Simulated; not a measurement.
**ZrO2 (Pca2_1): the host for defect calculations**

Aim: the runs on the perfect crystal ZrO2 (Pca2_1) that a defect calculation needs first.

Method: plane-wave PAW DFT, PBEsol; relaxation of the host's cell and atoms, in the first sound run; inputs show where later runs differ.

## (1) The starting structure

It takes space group Pca2_1 (No. 29, orthorhombic). The conventional cell has a = 5.283 Å, b = 5.075 Å, c = 5.101 Å, α = 90.00°, β = 90.00°, γ = 90.00°. Nearest to Zr lie 7 O at 2.04 to 2.27 Å. Nearest to O lie 4 Zr at 2.13 to 2.27 Å. Nearest to O lie 3 Zr at 2.04 to 2.16 Å. Farther neighbours and most contacts between anions are not listed.

## (2) Host cell relaxation

Lattice and positions are set free, within the symmetry that the program keeps.

cell/input.yaml reads:

```yaml
crystal:
  lattice:
    - [5.2834025, 0.0, 0.0]
    - [0.0, 5.0746665, 0.0]
    - [0.0, 0.0, 5.101108]
  atoms:
    - { symbol: Zr, position: [0.03027406, 0.73353745, 0.74905537] }
    - { symbol: Zr, position: [0.53027406, 0.26646255, 0.74905537] }
    - { symbol: Zr, position: [0.96972594, 0.26646255, 0.24905537] }
    - { symbol: Zr, position: [0.46972594, 0.73353745, 0.24905537] }
    - { symbol: O, position: [0.2298769, 0.46329811, 0.50083504] }
    - { symbol: O, position: [0.36503085, 0.93263965, 0.60611058] }
    - { symbol: O, position: [0.86503085, 0.06736035, 0.60611058] }
    - { symbol: O, position: [0.7298769, 0.53670189, 0.50083504] }
    - { symbol: O, position: [0.13496915, 0.93263965, 0.10611058] }
    - { symbol: O, position: [0.7701231, 0.53670189, 0.00083504] }
    - { symbol: O, position: [0.63496915, 0.06736035, 0.10611058] }
    - { symbol: O, position: [0.2701231, 0.46329811, 0.00083504] }
basis:
  ecutwfc: 420
  xc_grid: 2
hamiltonian:
  xc: pbesol
kpoints:
  mp_grid: { grid: [5, 6, 6] }
scf:
  occupations: { method: fixed }
  max_iter: 100
relax:
  f_tol: 0.005
  max_steps: 60
  cell: {}
output:
  forces: true
  stress: true
checkpoint:
  write: "../cell.run"
  compress: false
  write_wavefunctions: false
  write_every: 100000
```

Command:

```sh
dft run input.yaml --threads 32 --pin off --max-ram 131891MiB --backend cpu --events-out ev --progress --plain --runs-dir out
```

Numbers of over 12 decimals in the logs are rounded to 6 here.

What it wrote:

```text
[... repeated set-up lines and file paths are left out, and long positions are rounded to six places ...]
Engine: dft, aarch64-unknown-linux-gnu
Pseudopotentials: kind: paw
Pseudopotential: Zr, paw, valence charge 12, recommended cutoff 420 eV (normal), Zr.paw
Pseudopotential: O, paw, valence charge 6, recommended cutoff 420 eV (normal), O.paw
Functional definition: PBEsol
  exchange = pbesol_x
  correlation = pbesol_c
Crystal: 12 atoms, lattice volume = 136.768 Å³
Basis set: ecut = 420 eV, 2641 PW (Γ), exchange–correlation on 72×72×72 points (8 copies of the dense FFT grid, shifted against one another)
Bands: 60, of which v1, the nominal top of the filled ones, is band 48 counted from 1 (47 counted from 0)
Symmetry: 4 space group operations
Space group: Pca21 (ITA 29), of the structure as read, at distance tolerance 5.2e-5 Å
k-points: 48 of 180 (time reversal used)
Non-local potential: Zr, projectors of the file, l = 0: 3, l = 1: 2, l = 2: 2, l = 3: 2
Non-local potential: O, projectors of the file, l = 0: 2, l = 1: 2, l = 2: 1
PAW form: soft (Blöchl's): semilocal exchange-correlation on the pseudo side does not see the compensation charge
PAW frozen core: Zr, regenerated for the run's functional, and the local potential with it (the file was generated under x = pbe(κ = 0.804, μ = 0.219515), c = pbe(β = 0.066725))
PAW frozen core: O, regenerated for the run's functional, and the local potential with it (the file was generated under x = pbe(κ = 0.804, μ = 0.219515), c = pbe(β = 0.066725))
PAW one-centre angular grid: Zr, 590 points (default); XC on 64 Gauss nodes
PAW one-centre angular grid: O, 110 points (default); XC on 64 Gauss nodes
Initial density: superposition of atomic densities (neutral atoms: chi_scale 0, normalization atom), corrected by the library's trained network
Initial wavefunctions: pseudopotential atomic-orbital guess
Functional: x = pbesol(κ = 0.804, μ = 0.123457), c = pbesol(β = 0.046)
SCF iter   1: F=—  HF=-21022.943767 eV  |Δ(HF+E_count)|=         —  Δρ=1.82e-2  dr2=3.73e-1  Hψ=9456
preconditioner: auto → Resta (q_TF=auto, 2.572 Å⁻¹)  ε∞=4.3  [insulator: Δε(μ)=3.660 eV  Ē_g=16.492 eV  n_scr=32 (ndim 8)  ℏωp=29.8 eV  f_vac=0.004  ε∞_Penn≈4.3]
SCF iter   2: F=—  HF=-21022.858137 eV  |Δ(HF+E_count)|=   8.56e-2  Δρ=4.88e-3  dr2=2.09e-2  Hψ=4893
SCF iter   3: F=—  HF=-21022.854032 eV  |Δ(HF+E_count)|=   4.10e-3  Δρ=1.78e-3  dr2=3.00e-3  Hψ=4246
automatic band count: iteration 3 solves 57 bands in place of 60: the levels show a gap, and the empty bands left out lie too high to hold charge; the band table lists the bands solved (type scf.n_extra_bands for more)
[...]
SCF 1 converged in 8 iterations: F = -21022.853841 eV  dr2 = 3.76e-9
  greatest PAW one-centre occupation: 0.996 electrons in one spin orbital (limit 2), on the Zr atom at site 3 (counted from 0), in its partial waves of l = 0
relax step   1: F+E_penalty+E_count = -21022.85384138 eV  Δ(F+E_penalty+E_count) = +0.000e0 eV  max|allowed force component| = 6.228e-2 eV/Å  Δτ_max = 0.0000 Å  P = -3.419 GPa  Ω = 136.768 Å³  (8 SCF iters, dr2 threshold 1.00e-7 eV, accepted)
[... the SCF cycles and remarks between the steps are left out from here to the last step ...]
relax step   2: F+E_penalty+E_count = -21022.88514857 eV  Δ(F+E_penalty+E_count) = -3.131e-2 eV  max|allowed force component| = 4.088e-2 eV/Å  Δτ_max = 0.0053 Å  P = +0.916 GPa  Ω = 134.346 Å³  energy of the carried Pulay correction = +1.118e-2 eV  (6 SCF iters, dr2 threshold 1.20e-6 eV, accepted)
relax step   8: F+E_penalty+E_count = -21022.87781452 eV  Δ(F+E_penalty+E_count) = -3.688e-4 eV  max|allowed force component| = 1.185e-3 eV/Å  Δτ_max = 0.0010 Å  P = -0.004 GPa  Ω = 134.602 Å³  energy of the carried Pulay correction = +3.355e-4 eV  (4 SCF iters, dr2 threshold 4.34e-8 eV, accepted)
iter 1 solved again at ethr=4.29e-9 eV; its pass at ethr=3.10e-3 eV (dr2=4.12e-6 eV) is discarded
SCF iter   1: F=—  HF=-21022.877360 eV  |Δ(HF+E_count)|=         —  Δρ=8.97e-6  dr2=3.20e-8  Hψ=17852
[...]
SCF iter   2: F=—  HF=-21022.877357 eV  |Δ(HF+E_count)|=   2.73e-6  Δρ=4.58e-6  dr2=1.11e-8  Hψ=4918
SCF iter   3: F=—  HF=-21022.877357 eV  |Δ(HF+E_count)|=   6.85e-9  Δρ=1.69e-6  dr2=2.66e-9  Hψ=3750
SCF iter   4: F=—  HF=-21022.877357 eV  |Δ(HF+E_count)|=  2.11e-10  Δρ=5.53e-7  dr2=2.82e-10  Hψ=4142
SCF iter   5: F=-21022.877357 eV  HF=-21022.877357 eV  |Δ(HF+E_count)|=  4.37e-11  Δρ=1.94e-7  dr2=3.92e-11  Hψ=8490
SCF 9 converged in 5 iterations: F = -21022.877357 eV  dr2 = 3.92e-11
[...]
relax step   9: F+E_penalty+E_count = -21022.87735742 eV  Δ(F+E_penalty+E_count) = +4.571e-4 eV  max|allowed force component| = 1.124e-3 eV/Å  Δτ_max = 0.0000 Å  P = -0.006 GPa  Ω = 134.602 Å³  stress off target by 6.96e-3 GPa  SCF on the basis re-selected at this cell (its energy is not comparable with the rows above)  (5 SCF iters)
basis re-selected at this cell: Δ(F+E_penalty+E_count) = +4.571e-4 eV, ΔP = -0.002 GPa vs the last step (what re-selecting the basis moved, of the pressure what is left beyond the Pulay correction that the steps carried, after the strain that the cell walked [...]
SCF converged after 5 iterations
Free energy (F): -21022.877357 eV
Harris-Foulkes:  -21022.877357 eV  (|F-HF|=0.00e0)
Internal energy: -21022.877357 eV  (E = F + TS)
E sigma→0 (E₀):  -21022.877357 eV
Fermi energy:    11.195975 eV
--- Per-component energies (eV) ---
  E_band       = -297.572942
  E_kinetic    = 2746.215250
  E_local      = -4701.525889  (includes V_loc(G=0)·N_el)
  E_nonlocal   = 694.991810
  E_hartree    = 1544.854917
  E_xc         = -1234.189016
  E_vxc        = -1521.832016  (∫ρ·V_xc dr)
  E_paw        = -12814.334109  (= ΣΔE_a)
  E_vpaw       = -605.151547  (= ΣTr[D̂ρ^β])
  E_aug_tail   = 0.019848  (compensation charges beyond the density's cutoff)
  E_ewald      = -7259.855355
  E_core_change = 0.945185  (= ΣΔE_core)
  E_smearing   = -0.000000  (= −TS)
  E_closure    = 0.000000  (closes the sum)
  Σ components = -21022.877357   (vs F -21022.877357, Δ=0.00e0)
--- Forces (eV/Å), atoms counted from 1 ---
  atom   1  Zr    -0.00022979     0.00112393    -0.00064533
  atom   2  Zr    -0.00022979    -0.00112393    -0.00064533
  atom   3  Zr     0.00022979    -0.00112393    -0.00064533
  atom   4  Zr     0.00022979     0.00112393    -0.00064533
  atom   5  O      0.00037666     0.00048018     0.00010593
  atom   6  O     -0.00020846     0.00047045     0.00053983
  [... 6 more lines of this table ...]
  max |Σ_I F_I| component: 1.73e-6 eV/Å
--- Stress (GPa, compression-positive) ---
       -0.004929       0.000000       0.000000
        0.000000      -0.006186       0.000000
        0.000000       0.000000      -0.006964
  P = ⅓ Tr σ = -0.0060 GPa (-0.060 kbar)
--- Relaxed structure (7 steps of the walk, 7 accepted, 2 SCFs on fresh bases) ---
  F+E_penalty+E_count = -21022.87735742 eV   max|allowed force component| = 1.124e-3 eV/Å   (the final SCF, on the basis selected at the relaxed cell)
  cell:  # Å, volume = 134.6019 Å³
    - [5.256578, 0.0, 0.0]
    - [0.0, 5.050088, 0.0]
    - [0.0, 0.0, 5.070483]
  atoms:
    - { symbol: Zr, position: [0.031365, 0.732771, 0.747311] }
    - { symbol: Zr, position: [0.531365, 0.267229, 0.747311] }
    - { symbol: Zr, position: [0.968635, 0.267229, 0.247311] }
    - { symbol: Zr, position: [0.468635, 0.732771, 0.247311] }
    - { symbol: O, position: [0.232077, 0.461784, 0.500001] }
    - { symbol: O, position: [0.367186, 0.929926, 0.608688] }
  [... 6 more lines of this table ...]
```

Wall time 11 s (32 threads of Arm Neoverse V2, shared host); peak memory 1.3 GiB.

The steps of the relaxation:

| step | energy less that of the first step (eV) | largest force component (eV/Å) | pressure (GPa) | volume (Å³) |
| --- | --- | --- | --- | --- |
| 1 | 0.0000 | 0.0623 | -3.42 | 136.77 |
| 2 | -0.0313 | 0.0409 | 0.92 | 134.35 |
| 3 | -0.0309 | 0.0295 | 0.03 | 134.80 |
| 4 | -0.0320 | 0.0603 | -0.03 | 134.64 |
| 5 | -0.0323 | 0.0211 | -0.03 | 134.68 |
| 6 | -0.0324 | 0.0026 | 0.00 | 134.67 |
| 7 | -0.0236 | 0.0029 | -0.11 | 134.67 |
| 8 | -0.0240 | 0.0012 | 0.00 | 134.60 |
| 9* | -0.0235 | 0.0011 | -0.01 | 134.60 |

Relaxation steps marked * repeat the geometry before them on a plane-wave basis chosen anew for their cell, so energy and pressure can jump there. The log counts 2 steps on a newly chosen plane-wave basis, not all of them marked here; energy and pressure can jump at such steps.

Forces are held to the 4 operations that the run works with; a distortion that breaks them can't arise in this run.

| conventional cell, symmetrised | before | after | change |
| --- | --- | --- | --- |
| a (Å) | 5.283 | 5.257 | -0.5 % |
| b (Å) | 5.075 | 5.050 | -0.5 % |
| c (Å) | 5.101 | 5.070 | -0.6 % |
| volume (Å³/atom) | 11.40 | 11.22 | -1.6 % |

The atoms that moved most (Å, as changes of fractional coordinates times the final cell):

| atom | dx | dy | dz | length |
| --- | --- | --- | --- | --- |
| O9 | -0.011 | -0.014 | 0.013 | 0.022 |
| O11 | -0.011 | 0.014 | 0.013 | 0.022 |
| O6 | 0.011 | -0.014 | 0.013 | 0.022 |
| O7 | 0.011 | 0.014 | 0.013 | 0.022 |
| O12 | -0.012 | -0.008 | -0.004 | 0.015 |
| O10 | -0.012 | 0.008 | -0.004 | 0.015 |
| O5 | 0.012 | -0.008 | -0.004 | 0.015 |
| O8 | 0.012 | 0.008 | -0.004 | 0.015 |

Numbers from this step:

```
pressure : -0.006026 GPa
```

The relaxation ends with a largest force component of 0.0011 eV/Å and a pressure of -0.01 GPa.

## (3) Dielectric tensors of the host

The response to a uniform electric field gives the electronic dielectric tensor.

This step: plane-wave PAW DFPT, PBEsol; dielectric tensors, Born charges and zone-centre modes of the host.

eps/input.yaml reads:

```yaml
crystal:
  lattice:
    - [5.2565775232, 0.0, 0.0]
    - [0.0, 5.0500877716, 0.0]
    - [0.0, 0.0, 5.0704832293]
  atoms:
    - { symbol: Zr, position: [0.0313646177, 0.732770919, 0.7473112779] }
    - { symbol: Zr, position: [0.5313646177, 0.267229081, 0.7473112779] }
    - { symbol: Zr, position: [0.9686353823, 0.267229081, 0.2473112779] }
    - { symbol: Zr, position: [0.4686353823, 0.732770919, 0.2473112779] }
    - { symbol: O, position: [0.2320770179, 0.4617844087, 0.5000012675] }
    - { symbol: O, position: [0.3671855215, 0.9299260549, 0.6086884446] }
    - { symbol: O, position: [0.8671855215, 0.0700739451, 0.6086884446] }
    - { symbol: O, position: [0.7320770179, 0.5382155913, 0.5000012675] }
    - { symbol: O, position: [0.1328144785, 0.9299260549, 0.1086884446] }
    - { symbol: O, position: [0.7679229821, 0.5382155913, 1.2675e-06] }
    - { symbol: O, position: [0.6328144785, 0.0700739451, 0.1086884446] }
    - { symbol: O, position: [0.2679229821, 0.4617844087, 1.2675e-06] }
basis:
  ecutwfc: 420
hamiltonian:
  xc: pbesol
kpoints:
  mp_grid: { grid: [5, 5, 5] }
scf:
  occupations: { method: fixed }
  max_iter: 100
phonons:
  method: dfpt
  dielectric: true
  rigid_motions: translations
```

What it wrote:

```text
[...]
Crystal: 12 atoms, lattice volume = 134.602 Å³
Basis set: ecut = 420 eV, 2613 PW (Γ), exchange–correlation on 72×72×72 points (8 copies of the dense FFT grid, shifted against one another)
Bands: 60, of which v1, the nominal top of the filled ones, is band 48 counted from 1 (47 counted from 0)
Symmetry: 4 space group operations
k-points: 63 of 125 (irreducible under 1 space group operation, time reversal used)
[...]
SCF iter   1: F=—  HF=-21022.967167 eV  |Δ(HF+E_count)|=         —  Δρ=1.83e-2  dr2=3.69e-1  Hψ=12566
[...]
SCF iter   2: F=—  HF=-21022.881225 eV  |Δ(HF+E_count)|=   8.59e-2  Δρ=4.74e-3  dr2=1.90e-2  Hψ=6458
[...]
SCF iter   9: F=-21022.877510 eV  HF=-21022.877510 eV  |Δ(HF+E_count)|=   2.28e-9  Δρ=2.54e-7  dr2=6.82e-11  Hψ=23859
SCF 1 converged in 9 iterations: F = -21022.877510 eV  dr2 = 6.82e-11
[...]
NSCF: frozen V_eff on 7 k-points
DFPT response loops at Γ: preconditioner auto → Resta (q_TF=auto, 2.579 Å⁻¹)  ε∞=3.9 (no band partly filled); β = 1.00, the filter's whole step (`scf.mixing.beta` (0.50) is not read by the response loops at its default; [...]
── the response to a field inside a basis, on 6×6×6 k-points: an SCF that follows is theirs, and a resumed run solves both again ──
Bands: 49, of which v1, the nominal top of the filled ones, is band 48 counted from 1 (47 counted from 0)
k-points: 27 of 216 (time reversal used)
[...]
Eigensolver: Dense (27 Hₖ)
SCF iter   1: F=—  HF=-21022.600879 eV  |Δ(HF+E_count)|=         —  Δρ=7.49e-4  dr2=2.08e-4
[...]
SCF iter   5: F=-21022.600993 eV  HF=-21022.600993 eV  |Δ(HF+E_count)|=   3.41e-7  Δρ=3.90e-6  dr2=2.13e-8
SCF 1 converged in 5 iterations: F = -21022.600993 eV  dr2 = 2.13e-8
[...]
SCF converged after 9 iterations
Free energy (F): -21022.877510 eV
[...]
Internal energy: -21022.877510 eV  (E = F + TS)
[...]
291.96      1             0.4852
        293.11      1             3.6116
        299.74      1             0.0000
        304.21      1             7.1059
        321.71      1            52.8839
        330.25      1             9.1404
        338.00      1            28.7075
        351.95      1             0.4041
        371.10      1             4.4709
        387.08      1            50.0063
        387.63      1             0.0000
        388.59      1            56.1260
        442.50      1            37.2193
        456.78      1             3.8804
        460.72      1             0.0000
        497.73      1            12.3859
        529.84      1             0.1057
        553.62      1             0.0000
        559.75      1             1.8610
        603.81      1             3.8858
        623.81      1             0.0000
        654.83      1             0.0000
        667.39      1             0.7830
        711.02      1             9.8333
  optical modes at Γ + LO–TO along q̂ = [1.0000, 0.0000, 0.0000]:
      ω (cm⁻¹)  modes    IR ((D/Å)²/amu)
        124.25      1             7.7681
        166.00      1             0.0000
        166.44      1             0.0026
        183.29      1             0.0000
        183.49      1             4.1037
        184.41      1             7.2507
        192.24      1             0.0000
        229.82      1            33.9059
        275.78      1             0.4804
        291.96      1             0.4852
        297.95      1             0.2157
        299.74      1             0.0000
        304.21      1             7.1059
        321.71      1            52.8839
        330.25      1             9.1404
        351.95      1             0.4041
[...]
optical modes at Γ + LO–TO along q̂ = [0.0000, 1.0000, 0.0000]:
      ω (cm⁻¹)  modes    IR ((D/Å)²/amu)
[...]
optical modes at Γ + LO–TO along q̂ = [0.0000, 0.0000, 1.0000]:
      ω (cm⁻¹)  modes    IR ((D/Å)²/amu)
[...]
456.78      1             3.8804
        460.72      1             0.0000
        497.73      1            12.3859
        529.84      1             0.1057
        553.62      1             0.0000
        554.57      1             1.9483
        603.81      1             3.8858
        623.81      1             0.0000
        654.83      1             0.0000
        667.39      1             0.7830
        680.00      1           104.0334
        711.02      1             9.8333
```

Elapsed: 46 s, on 32 threads; peak memory 3.2 GiB.

Electronic dielectric tensor:

```
5.42 0.00 0.00
0.00 5.73 0.00
0.00 0.00 5.43
```

Static dielectric tensor:

```
22.57  0.00  0.00
 0.00 28.82  0.00
 0.00  0.00 27.19
```

The principal values of the electronic dielectric tensor are 5.42, 5.43 and 5.73. The principal values of the static dielectric tensor are 22.57, 27.19 and 28.82.

(Part 1 of 2 ends here.)

[Logs are printed without paths, hosts, clocks, repeated set-up lines and the standing remarks that a program may print on its own settings, such as how far it seeks lower states.]

[Hosts, paths, dates, database ids (printed as entryN), source tags and the programs' standing remarks are cut or masked in the printed files.]

[Runs of the host that timed out are not shown.]

[For some hosts the program warned that the k-mesh of the response run may be too coarse for force constants and the static dielectric constant; such warnings are not always shown.]
